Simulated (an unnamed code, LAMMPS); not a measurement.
# Site preference of B in place of C in annealed Voronoi polycrystal of C with 5 % Si on C sites (3 grains at the start) (194 atoms)

Aim: make B in place of C at several sites of annealed Voronoi polycrystal of C with 5 % Si on C sites (3 grains at the start) (194 atoms), relax each, and compare their energies.

Main program and level: unnamed code; Kohn-Sham DFT, PBE, PAW (set soft_2), plane waves.

## Step 1: The starting structure

The cell holds 194 atoms: 184 C and 10 Si. Cell: a = 13.252 Å, b = 10.434 Å, c = 11.146 Å, α = 90.0°, β = 90.0°, γ = 90.0°. It derives from C (diamond C) and Si. 3 grains of diamond C (a = 3.566 Å), 5 % of C replaced at random by Si at random centres and orientations, cut by Voronoi cells in a periodic box, atoms closer than 1.11 Å removed; annealed 10 ps at 2550 K with the Tersoff potential (Tersoff, Phys. Rev. B 39, 5566 (1989)), cooled to 300 K.

Limits known from the start: The starting topology of bonds comes from the classical model, and needn't be the one that DFT or experiment would give. Only the Γ point is sampled, in a cell whose shortest periodic width is 10 Å.

## Step 2: Single point at the start

A single point comes first, to see the forces before anything moves.

Contents of input.yaml:

```yaml
crystal:
  lattice:
    - [13.25235, 0.0, 0.0]
    - [0.0, 10.43381, 0.0]
    - [0.0, 0.0, 11.14608]
  atoms:
    - { symbol: C, position: [0.00849, 0.20558, 0.54373] }
    - { symbol: C, position: [0.91219, 0.57503, 0.07763] }
    - { symbol: C, position: [0.00858, 0.17162, 0.41611] }
    - { symbol: C, position: [0.06778, 0.29256, 0.10946] }
    - { symbol: C, position: [0.02269, 0.58258, 0.64826] }
    - { symbol: C, position: [0.04795, 0.71561, 0.66322] }
    - { symbol: C, position: [0.10272, 0.37892, 0.63916] }
    - { symbol: C, position: [0.01978, 0.33836, 0.5675] }
    - { symbol: C, position: [0.12009, 0.51088, 0.6386] }
    - { symbol: C, position: [0.96276, 0.56024, 0.53608] }
    - { symbol: Si, position: [0.02016, 0.51999, 0.96921] }
    - { symbol: C, position: [0.52832, 0.57974, 0.45617] }
    - { symbol: C, position: [0.56502, 0.36704, 0.54302] }
    - { symbol: C, position: [0.7298, 0.54908, 0.21129] }
    - { symbol: C, position: [0.53383, 0.24568, 0.34736] }
    - { symbol: C, position: [0.56253, 0.08709, 0.07845] }
    - { symbol: C, position: [0.66509, 0.11103, 0.12852] }
    - { symbol: C, position: [0.5932, 0.32887, 0.25577] }
    - { symbol: C, position: [0.70198, 0.31276, 0.25794] }
    - { symbol: C, position: [0.69866, 0.077, 0.3542] }
    - { symbol: C, position: [0.62167, 0.48065, 0.03815] }
    - { symbol: C, position: [0.72251, 0.5253, 0.08554] }
    - { symbol: C, position: [0.80781, 0.57412, 0.0131] }
    - { symbol: Si, position: [0.7476, 0.27019, 0.10034] }
    - { symbol: C, position: [0.88293, 0.33907, 0.13575] }
    - { symbol: C, position: [0.71057, 0.03071, 0.23029] }
    - { symbol: C, position: [0.94748, 0.127, 0.11874] }
    - { symbol: C, position: [0.66865, 0.42678, 0.72112] }
    - { symbol: C, position: [0.6015, 0.47335, 0.47588] }
    - { symbol: C, position: [0.71405, 0.47342, 0.43157] }
    - { symbol: C, position: [0.66927, 0.55948, 0.67368] }
    - { symbol: C, position: [0.75238, 0.61433, 0.61046] }
    [... 156 atom lines left out ...]
    - { symbol: C, position: [0.44008, 0.92031, 0.585] }
    - { symbol: C, position: [0.44777, 0.94007, 0.71504] }
    - { symbol: C, position: [0.19931, 0.0048, 0.63859] }
    - { symbol: C, position: [0.44472, 0.02817, 0.50783] }
    - { symbol: C, position: [0.37657, 0.73205, 0.67248] }
    - { symbol: C, position: [0.12559, 0.91922, 0.56864] }
kpoints:
  mp_grid: { grid: [1, 1, 1] }
hamiltonian:
  xc: pbe
scf:
  occupations: { method: fermi_dirac, width: 0.05 }
output:
  forces: true
```

The run is started by

```
$ dft run input.yaml --threads 4 --pin off --max-ram 8192MiB --backend cpu --events-out ev --progress --plain --runs-dir out
```

Numbers of over 12 decimals in the logs are rounded to 6 here.

The log of the run:

```text
Engine: dft, x86_64-unknown-linux-gnu
Pseudopotentials: kind: paw
Pseudopotential: C, paw, valence charge 4, recommended cutoff 420 eV (normal), C.paw
Pseudopotential: Si, paw, valence charge 4, recommended cutoff 420 eV (normal), Si.paw
Functional definition: PBE
  parameter kappa = 0.804
  parameter beta = 0.066725
  exchange = pbe_x(kappa = kappa, mu = beta*pi^2/3)
  correlation = pbe_c(beta = beta)
Crystal: 194 atoms, lattice volume = 1541.196 Å³
Basis set: ecut = 420 eV, 30163 PW (Γ), exchange–correlation on 180×144×150 points (8 copies of the dense FFT grid, shifted against one another)
Bands: 582, of which v1, the nominal top of the filled ones, is band 388 counted from 1 (387 counted from 0)
Symmetry: 1 space group operations
Space group: P1 (ITA 1), of the structure as read, at distance tolerance 1.2e-4 Å
k-points: 1
Non-local potential: C, projectors of the file, l = 0: 2, l = 1: 2, l = 2: 1
Non-local potential: Si, projectors of the file, l = 0: 2, l = 1: 2, l = 2: 2
PAW form: soft (Blöchl's): semilocal exchange-correlation on the pseudo side does not see the compensation charge
PAW one-centre angular grid: C, 110 points (default); XC on 64 Gauss nodes
PAW one-centre angular grid: Si, 110 points (default); XC on 64 Gauss nodes
Initial density: superposition of atomic densities (neutral atoms: chi_scale 0, normalization atom), corrected by the library's trained network
Initial wavefunctions: pseudopotential atomic-orbital guess
Functional: x = pbe(κ = 0.804, μ = 0.219515), c = pbe(β = 0.066725)
SCF iter   1: F=—  HF=-52333.756980 eV  |F-HF|=—  |Δ(HF+E_count)|=         —  Δρ=1.53e-2  dr2=9.88e0  ethr=1.77e-3  ⟨swp⟩=6.0  Hψ=2606  notcnv=0  defer=92
preconditioner: auto → Kerker (q_TF=auto, 2.433 Å⁻¹)  [metal: Δε(μ)=0.027 eV  Ē_g=13.704 eV  σ=0.050 eV  W_gap=0.13  n_scr=362 (ndim 8)  ℏωp=26.3 eV  f_vac=0.008  D(μ)=56.80/eV (n_scr^D=450)]
SCF iter   2: F=—  HF=-52333.168064 eV  |F-HF|=—  |Δ(HF+E_count)|=   5.89e-1  Δρ=7.86e-3  dr2=3.61e0  ethr=1.27e-3  ⟨swp⟩=1.0  Hψ=670  notcnv=0  defer=109
SCF iter   3: F=—  HF=-52332.845735 eV  |F-HF|=—  |Δ(HF+E_count)|=   3.22e-1  Δρ=1.91e-3  dr2=2.32e-1  ethr=4.66e-4  ⟨swp⟩=2.0  Hψ=475  notcnv=0  defer=145
SCF iter   4: F=—  HF=-52332.837036 eV  |F-HF|=—  |Δ(HF+E_count)|=   8.70e-3  Δρ=8.91e-4  dr2=2.73e-2  ethr=2.99e-5  ⟨swp⟩=3.0  Hψ=746  notcnv=0  defer=154
SCF iter   5: F=—  HF=-52332.835674 eV  |F-HF|=—  |Δ(HF+E_count)|=   1.36e-3  Δρ=2.70e-4  dr2=5.15e-3  ethr=3.51e-6  ⟨swp⟩=2.0  Hψ=430  notcnv=0  defer=154
SCF iter   6: F=—  HF=-52332.835616 eV  |F-HF|=—  |Δ(HF+E_count)|=   5.78e-5  Δρ=1.01e-4  dr2=6.05e-4  ethr=6.64e-7  ⟨swp⟩=3.0  Hψ=727  notcnv=0  defer=154
SCF iter   7: F=—  HF=-52332.835630 eV  |F-HF|=—  |Δ(HF+E_count)|=   1.35e-5  Δρ=4.11e-5  dr2=9.92e-5  ethr=7.80e-8  ⟨swp⟩=3.0  Hψ=769  notcnv=0  defer=154
SCF iter   8: F=—  HF=-52332.835648 eV  |F-HF|=—  |Δ(HF+E_count)|=   1.76e-5  Δρ=1.85e-5  dr2=1.65e-5  ethr=1.28e-8  ⟨swp⟩=2.0  Hψ=640  notcnv=0  defer=156
SCF iter   9: F=—  HF=-52332.835649 eV  |F-HF|=—  |Δ(HF+E_count)|=   1.93e-6  Δρ=8.62e-6  dr2=3.77e-6  ethr=2.12e-9  ⟨swp⟩=3.0  Hψ=913  notcnv=0  defer=156
SCF iter  10: F=—  HF=-52332.835650 eV  |F-HF|=—  |Δ(HF+E_count)|=   3.37e-7  Δρ=3.17e-6  dr2=6.28e-7  ethr=4.86e-10  ⟨swp⟩=2.0  Hψ=524  notcnv=0  defer=156
SCF iter  11: F=—  HF=-52332.835650 eV  |F-HF|=—  |Δ(HF+E_count)|=   6.86e-8  Δρ=1.30e-6  dr2=1.22e-7  ethr=8.10e-11  ⟨swp⟩=2.0  Hψ=600  notcnv=0  defer=156
SCF iter  12: F=-52332.835650 eV  HF=-52332.835650 eV  |F-HF|=1.22e-8  |Δ(HF+E_count)|=   9.52e-9  Δρ=5.63e-7  dr2=2.37e-8  ethr=1.29e-11  ⟨swp⟩=3.0  Hψ=1361  notcnv=0
SCF 1 converged in 12 iterations: F = -52332.835650 eV  dr2 = 2.37e-8
  greatest PAW one-centre occupation: 0.698 electrons in one spin orbital (limit 2), on the C atom at site 160 (counted from 0), in its partial waves of l = 0
SCF converged after 12 iterations
Free energy (F): -52332.835650 eV
Harris-Foulkes:  -52332.835650 eV  (|F-HF|=1.22e-8)
Internal energy: -52332.355929 eV  (E = F + TS)
E sigma→0 (E₀):  -52332.595790 eV
Entropy (-TS):   -0.479721 eV (-2.473 meV/atom)
Fermi energy:    9.132307 eV
--- Per-component energies (eV) ---
  E_band       = 425.881695
  E_kinetic    = 16851.712004
  E_local      = -23215.162047  (includes V_loc(G=0)·N_el)
  E_nonlocal   = 5209.651671
  E_hartree    = 7059.745508
  E_xc         = -9327.170637
  E_vxc        = -11338.881538  (∫ρ·V_xc dr)
  E_paw        = -23346.555163  (= ΣΔE_a)
  E_vpaw       = -1200.932615  (= ΣTr[D̂ρ^β])
  E_aug_tail   = 0.001368  (compensation charges beyond the density's cutoff)
  E_ewald      = -25564.578634
  E_smearing   = -0.479721  (= −TS)
  E_closure    = 0.000000  (closes the sum)
  Σ components = -52332.835650   (vs F -52332.835650, Δ=0.00e0)
--- Forces (eV/Å), atoms counted from 1 ---
  atom   1  C     -2.37837397    -2.29134399    -0.98001477
  atom   2  C     -1.86449416    -0.19212339     2.53105311
  atom   3  C     -0.17177598     2.43076962    -1.11641130
  atom   4  C     -0.95993607    -1.71002063    -2.26452570
  atom   5  C     -1.35787537    -1.61176374     0.03014988
  atom   6  C      1.82633134     0.82909571    -1.88323859
  atom   7  C     -4.10883895     0.87106557    -2.30752972
  atom   8  C      3.96060612    -0.11133015     1.11019396
  atom   9  C      1.80848306     0.46042453    -0.05084425
  atom  10  C      0.16797623     2.31341467    -1.79462887
  atom  11  Si    -0.75705408     1.58853581    -0.59875164
  atom  12  C      1.13482965    -2.32584140    -1.46496066
  atom  13  C      1.18896121    -1.14560212    -0.22189221
  atom  14  C     -1.18601254    -0.07145584     2.25038245
[...]
atom 193  C      0.60135839     0.31392065    -3.47751735
  atom 194  C      2.90736847     0.85694048     1.65602518
  max |Σ_I F_I| component: 7.39e-5 eV/Å
```

Wall time 30 s (4 threads of Intel Xeon Platinum 8259CL at 2.50GHz (Skylake/Cascade Lake), shared host); peak memory 2.5 GiB; 99 s of CPU time.

Reading the cycles: dr2 is the Hartree energy of the density residual (eV), the measure of convergence; HF is the Harris–Foulkes estimate of the energy, which meets the free energy F at convergence.

The r.m.s. force at the start is 1.5 eV/Å.

## Step 3: Relaxation

With the cell held, the atoms are moved downhill towards a nearby minimum.

Contents of input.yaml:

```yaml
crystal:
  lattice:
    - [13.25235, 0.0, 0.0]
    - [0.0, 10.43381, 0.0]
    - [0.0, 0.0, 11.14608]
  atoms:
    [... the 194 atom lines of step 2 ...]
kpoints:
  mp_grid: { grid: [1, 1, 1] }
hamiltonian:
  xc: pbe
scf:
  occupations: { method: fermi_dirac, width: 0.05 }
output:
  forces: true
relax:
  f_tol: 0.05
  max_steps: 120
```

The log of the run:

```text
[...]
Crystal: 194 atoms, lattice volume = 1541.196 Å³
Basis set: ecut = 420 eV, 30163 PW (Γ), exchange–correlation on 180×144×150 points (8 copies of the dense FFT grid, shifted against one another)
Bands: 582, of which v1, the nominal top of the filled ones, is band 388 counted from 1 (387 counted from 0)
Symmetry: 1 space group operations
[...]
k-points: 1
[...]
SCF iter   1: F=—  HF=-52333.756980 eV  |F-HF|=—  |Δ(HF+E_count)|=         —  Δρ=1.53e-2  dr2=9.88e0  ethr=1.77e-3  ⟨swp⟩=6.0  Hψ=2606  notcnv=0  defer=92
[...]
SCF iter   7: F=—  HF=-52332.835641 eV  |F-HF|=—  |Δ(HF+E_count)|=   2.56e-5  Δρ=4.20e-5  dr2=1.00e-4  ethr=8.21e-8  ⟨swp⟩=3.0  Hψ=775  notcnv=0  defer=156
SCF iter   8: F=-52332.835642 eV  HF=-52332.835648 eV  |F-HF|=5.62e-6  |Δ(HF+E_count)|=   7.12e-6  Δρ=1.85e-5  dr2=1.62e-5  ethr=8.05e-9  ⟨swp⟩=3.0  Hψ=1353  notcnv=0
SCF 1 converged in 8 iterations: F = -52332.835642 eV  dr2 = 1.62e-5
[...]
relax step   1: F+E_penalty+E_count = -52332.83564210 eV  Δ(F+E_penalty+E_count) = +0.000e0 eV  max|allowed force component| = 4.647e0 eV/Å  Δτ_max = 0.0000 Å  (8 SCF iters, dr2 threshold 6.25e-5 eV, accepted)
[...]
relax step   2: F+E_penalty+E_count = -52351.38482670 eV  Δ(F+E_penalty+E_count) = -1.855e1 eV  max|allowed force component| = 2.915e0 eV/Å  Δτ_max = 0.1941 Å  (7 SCF iters, dr2 threshold 1.00e-4 eV, accepted)
[...]
relax step   3: F+E_penalty+E_count = -52361.39313039 eV  Δ(F+E_penalty+E_count) = -1.001e1 eV  max|allowed force component| = 1.811e0 eV/Å  Δτ_max = 0.1949 Å  (7 SCF iters, dr2 threshold 1.00e-4 eV, accepted)
relax step   4: F+E_penalty+E_count = -52364.87505298 eV  Δ(F+E_penalty+E_count) = -3.482e0 eV  max|allowed force component| = 1.496e0 eV/Å  Δτ_max = 0.1944 Å  (6 SCF iters, dr2 threshold 1.00e-4 eV, accepted)
relax step   5: F+E_penalty+E_count = -52366.77975961 eV  Δ(F+E_penalty+E_count) = -1.905e0 eV  max|allowed force component| = 1.623e0 eV/Å  Δτ_max = 0.1830 Å  (7 SCF iters, dr2 threshold 1.00e-4 eV, accepted)
relax step   6: F+E_penalty+E_count = -52369.15387242 eV  Δ(F+E_penalty+E_count) = -2.374e0 eV  max|allowed force component| = 2.243e0 eV/Å  Δτ_max = 0.1919 Å  (7 SCF iters, dr2 threshold 1.00e-4 eV, accepted)
relax step   7: F+E_penalty+E_count = -52371.53783832 eV  Δ(F+E_penalty+E_count) = -2.384e0 eV  max|allowed force component| = 4.233e0 eV/Å  Δτ_max = 0.1948 Å  (8 SCF iters, dr2 threshold 1.00e-4 eV, accepted)
relax step   8: F+E_penalty+E_count = -52373.01061342 eV  Δ(F+E_penalty+E_count) = -1.473e0 eV  max|allowed force component| = 2.343e0 eV/Å  Δτ_max = 0.1686 Å  (7 SCF iters, dr2 threshold 1.00e-4 eV, accepted)
relax step   9: F+E_penalty+E_count = -52374.72763317 eV  Δ(F+E_penalty+E_count) = -1.717e0 eV  max|allowed force component| = 1.287e0 eV/Å  Δτ_max = 0.2000 Å  (8 SCF iters, dr2 threshold 1.00e-4 eV, accepted)
relax step  10: F+E_penalty+E_count = -52375.33382882 eV  Δ(F+E_penalty+E_count) = -6.062e-1 eV  max|allowed force component| = 1.139e0 eV/Å  Δτ_max = 0.1627 Å  (7 SCF iters, dr2 threshold 1.00e-4 eV, accepted)
relax step  11: F+E_penalty+E_count = -52375.90603707 eV  Δ(F+E_penalty+E_count) = -5.722e-1 eV  max|allowed force component| = 9.227e-1 eV/Å  Δτ_max = 0.0594 Å  (6 SCF iters, dr2 threshold 1.00e-4 eV, accepted)
relax step  12: F+E_penalty+E_count = -52376.19424374 eV  Δ(F+E_penalty+E_count) = -2.882e-1 eV  max|allowed force component| = 8.354e-1 eV/Å  Δτ_max = 0.0709 Å  (6 SCF iters, dr2 threshold 1.00e-4 eV, accepted)
relax step  13: F+E_penalty+E_count = -52376.38670925 eV  Δ(F+E_penalty+E_count) = -1.925e-1 eV  max|allowed force component| = 1.483e0 eV/Å  Δτ_max = 0.1311 Å  (7 SCF iters, dr2 threshold 1.00e-4 eV, accepted)
relax step  14: F+E_penalty+E_count = -52376.64449711 eV  Δ(F+E_penalty+E_count) = -2.578e-1 eV  max|allowed force component| = 8.767e-1 eV/Å  Δτ_max = 0.0447 Å  (6 SCF iters, dr2 threshold 1.00e-4 eV, accepted)
relax step  15: F+E_penalty+E_count = -52377.28046702 eV  Δ(F+E_penalty+E_count) = -6.360e-1 eV  max|allowed force component| = 1.403e0 eV/Å  Δτ_max = 0.1950 Å  (7 SCF iters, dr2 threshold 1.00e-4 eV, accepted)
relax step  16: F+E_penalty+E_count = -52377.09653843 eV  Δ(F+E_penalty+E_count) = +1.839e-1 eV  max|allowed force component| = 3.354e0 eV/Å  Δτ_max = 0.1948 Å  (7 SCF iters, dr2 threshold 1.00e-4 eV, rejected (line search))
relax step  17: F+E_penalty+E_count = -52377.72316281 eV  Δ(F+E_penalty+E_count) = -4.427e-1 eV  max|allowed force component| = 1.234e0 eV/Å  Δτ_max = 0.0949 Å  (11 SCF iters, accepted)
relax step  18: F+E_penalty+E_count = -52377.90945280 eV  Δ(F+E_penalty+E_count) = -1.863e-1 eV  max|allowed force component| = 1.029e0 eV/Å  Δτ_max = 0.0974 Å  (7 SCF iters, dr2 threshold 1.00e-4 eV, accepted)
relax step  19: F+E_penalty+E_count = -52378.03669475 eV  Δ(F+E_penalty+E_count) = -1.272e-1 eV  max|allowed force component| = 1.092e0 eV/Å  Δτ_max = 0.0538 Å  (7 SCF iters, dr2 threshold 1.00e-4 eV, accepted)
relax step  20: F+E_penalty+E_count = -52378.32140211 eV  Δ(F+E_penalty+E_count) = -2.847e-1 eV  max|allowed force component| = 1.738e0 eV/Å  Δτ_max = 0.0934 Å  (7 SCF iters, dr2 threshold 1.00e-4 eV, accepted)
relax step  21: F+E_penalty+E_count = -52378.68343988 eV  Δ(F+E_penalty+E_count) = -3.620e-1 eV  max|allowed force component| = 1.716e0 eV/Å  Δτ_max = 0.1947 Å  (8 SCF iters, dr2 threshold 1.00e-4 eV, accepted)
relax step  22: F+E_penalty+E_count = -52378.89740893 eV  Δ(F+E_penalty+E_count) = -2.140e-1 eV  max|allowed force component| = 9.217e-1 eV/Å  Δτ_max = 0.0598 Å  (6 SCF iters, dr2 threshold 1.00e-4 eV, accepted)
relax step  23: F+E_penalty+E_count = -52379.27220193 eV  Δ(F+E_penalty+E_count) = -3.748e-1 eV  max|allowed force component| = 1.170e0 eV/Å  Δτ_max = 0.1334 Å  (8 SCF iters, dr2 threshold 1.00e-4 eV, accepted)
relax step  24: F+E_penalty+E_count = -52379.73724017 eV  Δ(F+E_penalty+E_count) = -4.650e-1 eV  max|allowed force component| = 1.076e0 eV/Å  Δτ_max = 0.1684 Å  (7 SCF iters, dr2 threshold 1.00e-4 eV, accepted)
relax step  25: F+E_penalty+E_count = -52380.27576267 eV  Δ(F+E_penalty+E_count) = -5.385e-1 eV  max|allowed force component| = 1.470e0 eV/Å  Δτ_max = 0.2000 Å  (7 SCF iters, dr2 threshold 1.00e-4 eV, accepted)
relax step  26: F+E_penalty+E_count = -52380.56256916 eV  Δ(F+E_penalty+E_count) = -2.868e-1 eV  max|allowed force component| = 1.102e0 eV/Å  Δτ_max = 0.1460 Å  (8 SCF iters, dr2 threshold 1.00e-4 eV, accepted)
[...]
relax step  45: F+E_penalty+E_count = -52383.42367554 eV  Δ(F+E_penalty+E_count) = -1.089e-2 eV  max|allowed force component| = 1.262e-1 eV/Å  Δτ_max = 0.0133 Å  (8 SCF iters, accepted)
relax step  46: F+E_penalty+E_count = -52383.43120249 eV  Δ(F+E_penalty+E_count) = -7.527e-3 eV  max|allowed force component| = 1.593e-1 eV/Å  Δτ_max = 0.0163 Å  (8 SCF iters, accepted)
relax step  47: F+E_penalty+E_count = -52383.44552070 eV  Δ(F+E_penalty+E_count) = -1.432e-2 eV  max|allowed force component| = 2.535e-1 eV/Å  Δτ_max = 0.0412 Å  (6 SCF iters, dr2 threshold 1.56e-5 eV, accepted)
relax step  48: F+E_penalty+E_count = -52383.48303397 eV  Δ(F+E_penalty+E_count) = -3.751e-2 eV  max|allowed force component| = 8.124e-1 eV/Å  Δτ_max = 0.1952 Å  (7 SCF iters, dr2 threshold 6.43e-5 eV, accepted)
relax step  49: F+E_penalty+E_count = -52383.52575158 eV  Δ(F+E_penalty+E_count) = -4.272e-2 eV  max|allowed force component| = 7.424e-1 eV/Å  Δτ_max = 0.0552 Å  (5 SCF iters, dr2 threshold 1.00e-4 eV, accepted)
relax step  50: F+E_penalty+E_count = -52383.67218541 eV  Δ(F+E_penalty+E_count) = -1.464e-1 eV  max|allowed force component| = 7.748e-1 eV/Å  Δτ_max = 0.1528 Å  (6 SCF iters, dr2 threshold 1.00e-4 eV, accepted)
relax step  51: F+E_penalty+E_count = -52383.76922913 eV  Δ(F+E_penalty+E_count) = -9.704e-2 eV  max|allowed force component| = 4.966e-1 eV/Å  Δτ_max = 0.0942 Å  (6 SCF iters, dr2 threshold 1.00e-4 eV, accepted)
relax step  52: F+E_penalty+E_count = -52383.79906374 eV  Δ(F+E_penalty+E_count) = -2.983e-2 eV  max|allowed force component| = 7.876e-1 eV/Å  Δτ_max = 0.0933 Å  (6 SCF iters, dr2 threshold 1.00e-4 eV, accepted)
relax step  53: F+E_penalty+E_count = -52383.86327560 eV  Δ(F+E_penalty+E_count) = -6.421e-2 eV  max|allowed force component| = 2.404e-1 eV/Å  Δτ_max = 0.0626 Å  (6 SCF iters, dr2 threshold 1.00e-4 eV, accepted)
relax step  54: F+E_penalty+E_count = -52383.88034096 eV  Δ(F+E_penalty+E_count) = -1.707e-2 eV  max|allowed force component| = 1.571e-1 eV/Å  Δτ_max = 0.0255 Å  (7 SCF iters, dr2 threshold 5.38e-6 eV, accepted)
relax step  55: F+E_penalty+E_count = -52383.89260862 eV  Δ(F+E_penalty+E_count) = -1.227e-2 eV  max|allowed force component| = 8.034e-2 eV/Å  Δτ_max = 0.0191 Å  (10 SCF iters, accepted)
[...]
relax step  56: F+E_penalty+E_count = -52383.89507240 eV  Δ(F+E_penalty+E_count) = -2.464e-3 eV  max|allowed force component| = 4.636e-2 eV/Å  Δτ_max = 0.0132 Å  (9 SCF iters, accepted)
SCF converged after 9 iterations
Free energy (F): -52383.895072 eV
[...]
Internal energy: -52383.707552 eV  (E = F + TS)
E sigma→0 (E₀):  -52383.801312 eV
Entropy (-TS):   -0.187520 eV (-0.967 meV/atom)
Fermi energy:    9.145183 eV
[...]
Σ components = -52383.895072   (vs F -52383.895072, Δ=0.00e0)
--- Forces (eV/Å), atoms counted from 1 ---
  atom   1  C      0.00579435     0.01423651    -0.00559665
  atom   2  C      0.00230347    -0.00668633     0.00123766
  atom   3  C      0.00225642     0.00834485     0.00119731
  atom   4  C     -0.00805862     0.00445500    -0.00565663
[...]
atom 194  C     -0.00204114    -0.00176902    -0.00144128
  max |Σ_I F_I| component: 8.80e-5 eV/Å
--- Relaxed structure (56 steps of the walk, 55 accepted, 0 SCFs on fresh bases) ---
  F+E_penalty+E_count = -52383.89507240 eV   max|allowed force component| = 4.636e-2 eV/Å
  atoms:
    - { symbol: C, position: [-0.0099384, 0.198124, 0.523751] }
    - { symbol: C, position: [0.912793, 0.568309, 0.063548] }
    - { symbol: C, position: [-0.00579894, 0.166818, 0.396652] }
    - { symbol: C, position: [0.055415, 0.250310, 0.084425] }
[...]
- { symbol: C, position: [0.118279, 0.909082, 0.575285] }
```

Run time: 16 min. Hardware: 4 threads; peak memory 2.6 GiB; 60 min of CPU time.

The relaxation converged after 56 steps, 51.1 eV below its start, with a largest force component of 0.046 eV/Å.

(Part 1 of 3 ends here.)

[Logs are printed without paths, hosts, clocks, repeated set-up lines and the standing remarks that a program may print on its own settings, such as how far it seeks lower states.]

[Hosts, paths, dates, database ids (printed as entryN), source tags and the programs' standing remarks are cut or masked in the printed files.]
